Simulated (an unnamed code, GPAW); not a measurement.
# CdF2 (model structure): what the settings do to the optical spectrum

How far do the settings move the optical read-outs of CdF2 (model structure)? The structure is a model built here, which may or may not match a known phase. The cell is first relaxed with the unnamed code.

Main program and level: GPAW 26.7.0; DFT, PBE, plane-wave PAW (GPAW data sets), scalar-relativistic, RPA, optical limit.

Most raw output is cut from this account.

**1. Set-up**

The cell holds 3 atoms: 1 Cd and 2 F. Its edges and angles: a = 2.954 Å, b = 2.954 Å, c = 28.265 Å, α = 90.0°, β = 90.0°, γ = 60.0°. All Cl replaced by F in a single layer of CdCl2. Vacuum lies along c. The height across the vacuum is the one that the program set for its solve, not the one typed.

**2. Relaxation**

Spectra hang on bond lengths, so the cell is first brought to its minimum.

This step: DFT, PBE, plane-wave PAW, default files, scalar-relativistic, relaxation (unnamed code).

input.yaml reads:

```yaml
crystal:
  lattice:
    - [2.9538793087, -2.9e-09, 0.0]
    - [1.4769396569, 2.5581345196, 0.0]
    - [0.0, 0.0, 18.91]
  atoms:
    - { symbol: Cd, position: [0.6666666667, 0.6666666667, 0.5] }
    - { symbol: F, position: [0.0, 0.0, 0.55903418] }
    - { symbol: F, position: [0.3333333333, 0.3333333333, 0.44096582] }
  periodic: [true, true, false]
kpoints:
  mp_grid: { grid: [9, 9, 1] }
scf:
  occupations: { method: fermi_dirac, width: 0.05 }
hamiltonian:
  xc: pbe
output:
  forces: true
  stress: true
relax:
  f_tol: 0.02
  max_steps: 50
  cell: {}
```

On the command line:

```
$ dft run input.yaml --threads 1 --pin off --max-ram 4096MiB --backend cpu --events-out ev --progress --plain --runs-dir out
```

Wall time 45 s (1 thread of Arm Neoverse V2, shared host); peak memory 0.46 GiB.

With the open boundary the program solves in a cell lengthened to 28.3 Å along the normal; volumes below are of that cell.

Relaxation path:

```tsv
step	energy less that of the first step (eV)	largest force component (eV/Å)	volume (Å³)
1	0.0000	3.7874	213.58
2	-1.4066	0.9998	234.90
3	-1.7838	0.2458	257.24
4	-1.8368	0.0342	273.75
5	-1.8397	0.0204	271.35
6	-1.8397	0.0073	271.44
7*	-2.0728	0.0163	271.44
8	-2.1662	0.0068	286.04
9	-2.1905	0.0168	306.26
10	-2.1934	0.0024	304.35
11*	-2.2354	0.0050	304.35
12	-2.2357	0.0084	307.51
13	-2.2352	0.0072	308.77
14*	-2.2379	0.0075	308.77
15	-2.2378	0.0001	309.05
16*	-2.2379	0.0001	309.05
```

Relaxation steps marked * repeat the geometry before them on a plane-wave basis chosen anew for their cell, so energy and pressure can jump there.

The run keeps the 12 symmetry operations that it works with, so distortions that break them were not tested.

```tsv
cell as run	before	after	change
a (Å)	2.954	3.553	+20.3 %
b (Å)	2.954	3.553	+20.3 %
```

The atoms that moved most (Å, along periodic axes as changes of fractional coordinates times the final cell, across vacuum about the mean position):

```tsv
atom	dx	dy	dz	length
F2	0.000	0.000	-0.122	0.122
F3	0.000	0.000	0.122	0.122
```

The relaxed structure:

```
Cd F
1.0
     3.55320    0.00000    0.00000
     1.77660    3.07716    0.00000
     0.00000    0.00000   28.26535
Cd F
1 2
Cartesian
  3.5532 2.0514 9.4550
  0.0000 0.0000 10.4493
  1.7766 1.0257 8.4607
```

The relaxation ends with a largest force component of 5.6e-5 eV/Å.

**3. Ground state**

The self-consistent density comes first; it also tells whether there is a gap, which decides the occupations and the need for a Drude term.

This step: DFT, PBE, plane-wave PAW (GPAW data sets), scalar-relativistic, ground state (GPAW 26.7.0).

The cell differs from the one that the last finished run ended in (c 28.265 → 18.910 Å).

gs.py reads:

```python
from ase import Atoms
from ase.dft.bandgap import bandgap
from gpaw import GPAW, PW, FermiDirac

atoms = Atoms(['Cd', 'F', 'F'],
              cell=[[3.553197547471, -0.000000003511, 0.000000000000],
                    [1.776598776776, 3.077159339019, 0.000000000000],
                    [0.000000000000, 0.000000000000, 18.910000000000]],
              scaled_positions=[[0.666666666667, 0.666666666667, 0.500000000000],
                                [1.000000000000, 0.000000000000, 0.552579603500],
                                [0.333333333333, 0.333333333333, 0.447420396500]],
              pbc=[True, True, False])
atoms.calc = GPAW(mode=PW(500), xc='PBE', kpts={'size': (7, 7, 1), 'gamma': True},
                  occupations=FermiDirac(0.05), maxiter=150, txt='gs.txt')
print('energy (eV)', atoms.get_potential_energy())
print('Fermi level (eV)', atoms.calc.get_fermi_level())
print('valence electrons', atoms.calc.get_number_of_electrons())
print('gap (eV)', bandgap(atoms.calc, output=None)[0])
print('direct gap (eV)', bandgap(atoms.calc, direct=True, output=None)[0])
atoms.calc.write('gs.gpw')
```

On the command line:

```
$ OMP_NUM_THREADS=1 python gs.py
```

Numbers from this step:

```
energy                 : -10.59 eV
Fermi energy           : -5.258 eV
gap on the k-mesh      : 3.824 eV
direct gap on the mesh : 3.824 eV
electrons              : 26
```

There is a gap, 3.82 eV on this mesh (points off the mesh can give less), so no carriers' term is needed.

**4. Bands for the response**

At the fixed density, many empty bands are solved on the mesh of the response, since the spectrum sums over them.

This step: DFT, PBE, plane-wave PAW (GPAW data sets), scalar-relativistic, bands at fixed density (GPAW 26.7.0).

nscf.py reads:

```python
from ase.dft.bandgap import bandgap
from gpaw import GPAW, FermiDirac

calc = GPAW('gs.gpw').fixed_density(kpts={'size': (24, 24, 1), 'gamma': True}, nbands=55, convergence={'bands': 49},
                                    occupations=FermiDirac(0.001), txt='nscf.txt')
print('gap (eV)', bandgap(calc, output=None)[0])
print('direct gap (eV)', bandgap(calc, direct=True, output=None)[0])
print('top band over the Fermi level (eV)', min(calc.get_eigenvalues(kpt=k)[48] for k in range(len(calc.get_ibz_k_points()))) - calc.get_fermi_level())
calc.write('full.gpw', mode='all')
```

On the command line:

```
$ OMP_NUM_THREADS=1 python nscf.py
```

**5. Dielectric function, RPA**

Local fields let the induced charge screen the field inside the cell, which as a rule lowers ε, most along directions where the density is uneven.

This step: DFT, PBE, plane-wave PAW (GPAW data sets), scalar-relativistic, RPA, optical limit (GPAW 26.7.0).

df.py reads:

```python
from gpaw.response.df import DielectricFunction

df = DielectricFunction('full.gpw', frequencies={'type': 'nonlinear', 'domega0': 0.03, 'omega2': 8},
                        ecut=50,
                        eta=0.2,
                        nbands=49,
                        truncation='2D',
                        txt='df.txt')
for direction in ['x', 'z']:
    df.get_polarizability(xc='RPA', direction=direction, filename=f'df_{direction}.csv')
```

On the command line:

```
$ OMP_NUM_THREADS=1 python df.py
```

Read-outs, printed or worked out from the files:

```
static polarisability along x : 0.4950 Å
strongest absorbance peak     : 9.444 eV
peak absorbance               : 5.676 %
```

Values under the direct gap are tails of Lorentzian lines. Table of absorbance of the free sheet, E ∥ x by photon energy; read off at these points:

```tsv
photon energy (eV)	absorbance of the free sheet, E ∥ x (%)
0.50	4.8e-4
1.00	0.00200
1.50	0.00481
2.00	0.00945
2.50	0.0171
3.00	0.0303
3.50	0.0578
4.00	0.152
4.50	0.381
5.00	1.31
5.50	2.03
6.00	2.02
6.50	1.94
7.00	1.97
7.50	2.44
8.00	2.46
8.50	2.74
9.00	3.77
9.42	5.66
9.50	5.59
10.00	3.05
10.50	2.49
11.00	2.37
11.50	2.93
12.00	3.58
12.18	3.63
12.50	3.27
13.00	3.50
13.17	3.68
13.50	3.23
14.00	3.40
14.50	3.95
15.00	5.45
15.50	4.44
16.00	3.86
16.50	3.26
17.00	2.91
17.50	2.80
18.00	2.83
18.50	2.69
19.00	2.70
19.50	3.17
20.00	2.80
20.50	2.82
21.00	3.09
21.50	2.83
```

The most distinct maxima of the absorbance of the free sheet, E ∥ x lie at 9.42 and 14.96 eV, the highest at 9.42 eV. 

**6. Local-field cutoff, 20 eV**

Local fields come from the short-wavelength part of the response; the cutoff sets how many plane waves describe it.

df.py reads:

```python
from gpaw.response.df import DielectricFunction

df = DielectricFunction('full.gpw', frequencies={'type': 'nonlinear', 'domega0': 0.03, 'omega2': 8},
                        ecut=20,
                        eta=0.2,
                        nbands=49,
                        truncation='2D',
                        txt='df.txt')
for direction in ['z']:
    df.get_polarizability(xc='RPA', direction=direction, filename=f'df_{direction}.csv')
```

On the command line:

```
$ OMP_NUM_THREADS=1 python df.py
```

The local-field cutoff is low, so local fields may not be converged.

The runs together. The Im polarisability per area by photon energy; read off at these points:

```tsv
photon energy (eV)	base run (Å)	local-field cutoff, 20 eV (Å)
0.0	0	0
1.0	3.5e-4	3.4e-4
2.0	7.7e-4	7.7e-4
3.0	0.00147	0.00145
4.0	0.00349	0.00344
5.0	0.0285	0.0281
6.0	0.0407	0.0395
7.0	0.0424	0.0408
8.0	0.0299	0.0294
9.0	0.0334	0.0327
10.0	0.0781	0.0757
11.0	0.0989	0.0969
12.0	0.0705	0.0701
13.0	0.0938	0.0955
14.0	0.103	0.104
15.0	0.103	0.102
16.0	0.174	0.175
17.0	0.182	0.193
17.7	0.227	0.234
18.0	0.219	0.223
19.0	0.194	0.200
20.0	0.244	0.255
21.0	0.257	0.275
21.5	0.300	0.323
```

**7. Another setting tried**

In this try the input is made faulty on purpose, to show what that does.

df.py reads:

```python
from gpaw.response.df import DielectricFunction

df = DielectricFunction('full.gpw', frequencies={'type': 'nonlinear', 'domega0': 0.03, 'omega2': 8},
                        ecut=50,
                        eta=0.2,
                        nbands=49,
                        txt='df.txt')
for direction in ['z']:
    df.get_dielectric_function(xc='RPA', direction=direction, filename=f'df_{direction}.csv')
```

On the command line:

```
$ OMP_NUM_THREADS=1 python df.py
```

The run finished. A setting was moved off its sound value on purpose, so it serves as a test and not as the result.

The fault put into the input: no Coulomb truncation for a sheet.

The cure is to go back to the base run's input.

**8. Scissors of 1 eV**

The gap is opened by hand; the transitions move up and the static response falls.

df.py reads:

```python
from gpaw.response.df import DielectricFunction

df = DielectricFunction('full.gpw', frequencies={'type': 'nonlinear', 'domega0': 0.03, 'omega2': 8},
                        ecut=50,
                        eta=0.2,
                        nbands=49,
                        truncation='2D',
                        eshift=1,
                        txt='df.txt')
for direction in ['x']:
    df.get_polarizability(xc='RPA', direction=direction, filename=f'df_{direction}.csv')
```

On the command line:

```
$ OMP_NUM_THREADS=1 python df.py
```

Numbers from this step:

| Quantity | Value |
| --- | --- |
| static polarisability along x | 0.4460 Å |
| strongest absorbance peak | 10.44 eV |
| peak absorbance | 6.244 % |

The runs together. The absorbance of the free sheet by photon energy; read off at these points:

```tsv
photon energy (eV)	base run (%)	scissors of 1 eV (%)
0.50	4.8e-4	3.2e-4
1.00	0.00200	0.00131
1.50	0.00481	0.00307
2.00	0.00945	0.00583
2.50	0.0171	0.00996
3.00	0.0303	0.0162
3.50	0.0578	0.0259
4.00	0.152	0.0425
4.50	0.381	0.0764
5.00	1.31	0.192
5.50	2.03	0.467
6.00	2.02	1.57
6.50	1.94	2.40
7.00	1.97	2.35
7.50	2.44	2.24
8.00	2.46	2.25
8.50	2.74	2.76
9.00	3.77	2.77
9.42	5.66	2.97
9.50	5.59	3.05
10.00	3.05	4.18
10.50	2.49	6.14
11.00	2.37	3.35
11.50	2.93	2.73
12.00	3.58	2.58
12.18	3.63	2.64
12.50	3.27	3.18
13.00	3.50	3.88
13.17	3.68	3.92
13.50	3.23	3.54
14.00	3.40	3.75
14.50	3.95	3.46
15.00	5.45	3.64
15.50	4.44	4.23
15.93	3.87	5.79
16.00	3.86	5.79
16.50	3.26	4.72
17.00	2.91	4.10
17.50	2.80	3.46
18.00	2.83	3.08
18.50	2.69	2.96
19.00	2.70	2.98
19.50	3.17	2.84
20.00	2.80	2.84
20.50	2.82	3.32
21.00	3.09	2.94
21.50	2.83	2.95
```

The static polarisability goes from 0.495 to 0.446 Å and the strongest peak goes from 9.44 to 10.4 eV.

**9. Tetrahedron sum**

Another way to do the sum over the zone.

df.py, as its differences from that of step 8:

```diff
@@ -7,3 +7,3 @@
                         truncation='2D',
-                        eshift=1,
+                        integrationmode='tetrahedron integration',
                         txt='df.txt')
```

On the command line:

```
$ OMP_NUM_THREADS=1 python df.py
```

Read-outs, printed or worked out from the files:

```
static polarisability along x : 0.5005 Å
strongest absorbance peak     : 14.98 eV
peak absorbance               : 5.359 %
```

The tetrahedron sum gives smoother curves; where it departs from the point sum, at least one of the two isn't converged on this mesh.

The runs together. Table of absorbance of the free sheet by photon energy; read off at these points:

```tsv
photon energy (eV)	base run (%)	tetrahedron sum (%)
0.50	4.8e-4	4.9e-4
1.00	0.00200	0.00205
1.50	0.00481	0.00492
2.00	0.00945	0.00968
2.50	0.0171	0.0175
3.00	0.0303	0.0311
3.50	0.0578	0.0594
4.00	0.152	0.156
4.50	0.381	0.391
5.00	1.31	1.31
5.50	2.03	2.14
6.00	2.02	2.11
6.50	1.94	2.02
7.00	1.97	2.03
7.50	2.44	2.55
8.00	2.46	2.58
8.50	2.74	2.78
9.00	3.77	3.62
9.42	5.66	4.99
9.50	5.59	5.02
10.00	3.05	2.99
10.50	2.49	2.51
11.00	2.37	2.40
11.50	2.93	3.04
12.00	3.58	3.61
12.18	3.63	3.62
12.50	3.27	3.32
13.00	3.50	3.75
13.17	3.68	3.92
13.50	3.23	3.37
14.00	3.40	3.39
14.50	3.95	3.80
15.00	5.45	5.32
15.50	4.44	4.22
16.00	3.86	3.89
16.50	3.26	3.30
17.00	2.91	2.95
17.50	2.80	2.77
18.00	2.83	2.89
18.50	2.69	2.69
19.00	2.70	2.71
19.50	3.17	3.15
20.00	2.80	2.76
20.50	2.82	2.88
21.00	3.09	3.37
21.50	2.83	2.86
```

The static polarisability goes from 0.495 to 0.501 Å and the strongest peak, at 9.44 eV before, now lies at 15.0 eV (another peak of like height takes the lead).

**10. Coarser mesh, 18×18×1**

The spectrum is a sum over the zone, so the mesh is the first thing to converge.

This step: DFT, PBE, plane-wave PAW (GPAW data sets), scalar-relativistic, bands at fixed density (GPAW 26.7.0).

nscf.py, as its differences from that of step 4:

```diff
@@ -3,3 +3,3 @@
 
-calc = GPAW('gs.gpw').fixed_density(kpts={'size': (24, 24, 1), 'gamma': True}, nbands=55, convergence={'bands': 49},
+calc = GPAW('gs.gpw').fixed_density(kpts={'size': (18, 18, 1), 'gamma': True}, nbands=55, convergence={'bands': 49},
                                     occupations=FermiDirac(0.001), txt='nscf.txt')
```

On the command line:

```
$ OMP_NUM_THREADS=1 python nscf.py
```

**11. Dielectric function on the coarser mesh, 18×18×1**

This step: DFT, PBE, plane-wave PAW (GPAW data sets), scalar-relativistic, RPA, optical limit (GPAW 26.7.0).

df.py, as its differences from that of step 9:

```diff
@@ -7,3 +7,2 @@
                         truncation='2D',
-                        integrationmode='tetrahedron integration',
                         txt='df.txt')
```

On the command line:

```
$ OMP_NUM_THREADS=1 python df.py
```

Read-outs, printed or worked out from the files:

```
static polarisability along x : 0.4949 Å
strongest absorbance peak     : 9.421 eV
peak absorbance               : 5.633 %
```

The runs together. The absorbance of the free sheet by photon energy; read off at these points:

```tsv
photon energy (eV)	base run (%)	dielectric function on the coarser mesh, 18×18×1 (%)
0.50	4.8e-4	4.8e-4
1.00	0.00200	0.00200
1.50	0.00481	0.00481
2.00	0.00945	0.00945
2.50	0.0171	0.0170
3.00	0.0303	0.0303
3.50	0.0578	0.0578
4.00	0.152	0.151
4.50	0.381	0.383
5.00	1.31	1.30
5.50	2.03	1.98
6.00	2.02	1.97
6.50	1.94	1.90
7.00	1.97	1.92
7.50	2.44	2.44
8.00	2.46	2.50
8.50	2.74	2.75
9.00	3.77	3.76
9.42	5.66	5.63
9.50	5.59	5.53
10.00	3.05	3.07
10.50	2.49	2.51
11.00	2.37	2.35
11.50	2.93	2.92
12.00	3.58	3.58
12.18	3.63	3.61
12.50	3.27	3.29
13.00	3.50	3.52
13.17	3.68	3.69
13.50	3.23	3.22
14.00	3.40	3.39
14.50	3.95	3.91
15.00	5.45	5.44
15.50	4.44	4.46
16.00	3.86	3.86
16.50	3.26	3.29
17.00	2.91	2.92
17.50	2.80	2.80
18.00	2.83	2.85
18.50	2.69	2.68
19.00	2.70	2.73
19.50	3.17	3.12
20.00	2.80	2.79
20.50	2.82	2.85
21.00	3.09	3.07
21.50	2.83	2.77
```

The static polarisability stays at 0.495 Å and the strongest peak goes from 9.44 to 9.42 eV.

**12. The ladder**

Missteps, static runs and runs along another axis are left out of this table.

The series side by side:

```tsv
no.	run	strongest absorbance peak (eV)	static polarisability along x (Å)
1	dielectric function, RPA	9.444	0.4950
2	scissors of 1 eV	10.44	0.4460
3	tetrahedron sum	14.98	0.5005
4	dielectric function on the coarser mesh, 18×18×1	9.421	0.4949
```

**13. Outcome**

```yaml
static_polarisability_along_x: 0.495 Å
strongest_absorbance_peak: 9.44 eV
peak_absorbance: 5.68 %
```

In words: The static polarisability, missteps apart, moves most in “scissors of 1 eV” (-10 %) and “tetrahedron sum” (+1 %). It changes by under 1 % in “dielectric function on the coarser mesh, 18×18×1”. In the base run the highest peak of the absorbance is 5.7 % of normally incident light, at 9.44 eV (E ∥ x, up to 22 eV). Excitons and phonon-assisted transitions are missing; PBE gaps are as a rule too small, which pulls the onset down and the polarisability up. The sum runs over mesh points, so small or evenly spaced maxima can still be ripples of the mesh. The curves end at 22 eV, about where the summed bands run out. GPAW gives the polarisability directly, with the Coulomb interaction cut off across the sheet. In this version of GPAW the matrix elements of the optical limit are incomplete, which can lower ε − 1 by up to a tenth where first-row anions or d states rule, and shift it by more in d metals.

[Machine, clock and banner lines and Python warnings are left out of the logs.]

[Logs are printed without paths, hosts, clocks, repeated set-up lines and the standing remarks that a program may print on its own settings, such as how far it seeks lower states.]

[Hosts, paths, dates, database ids (printed as entryN), source tags and the programs' standing remarks are cut or masked in the printed files.]
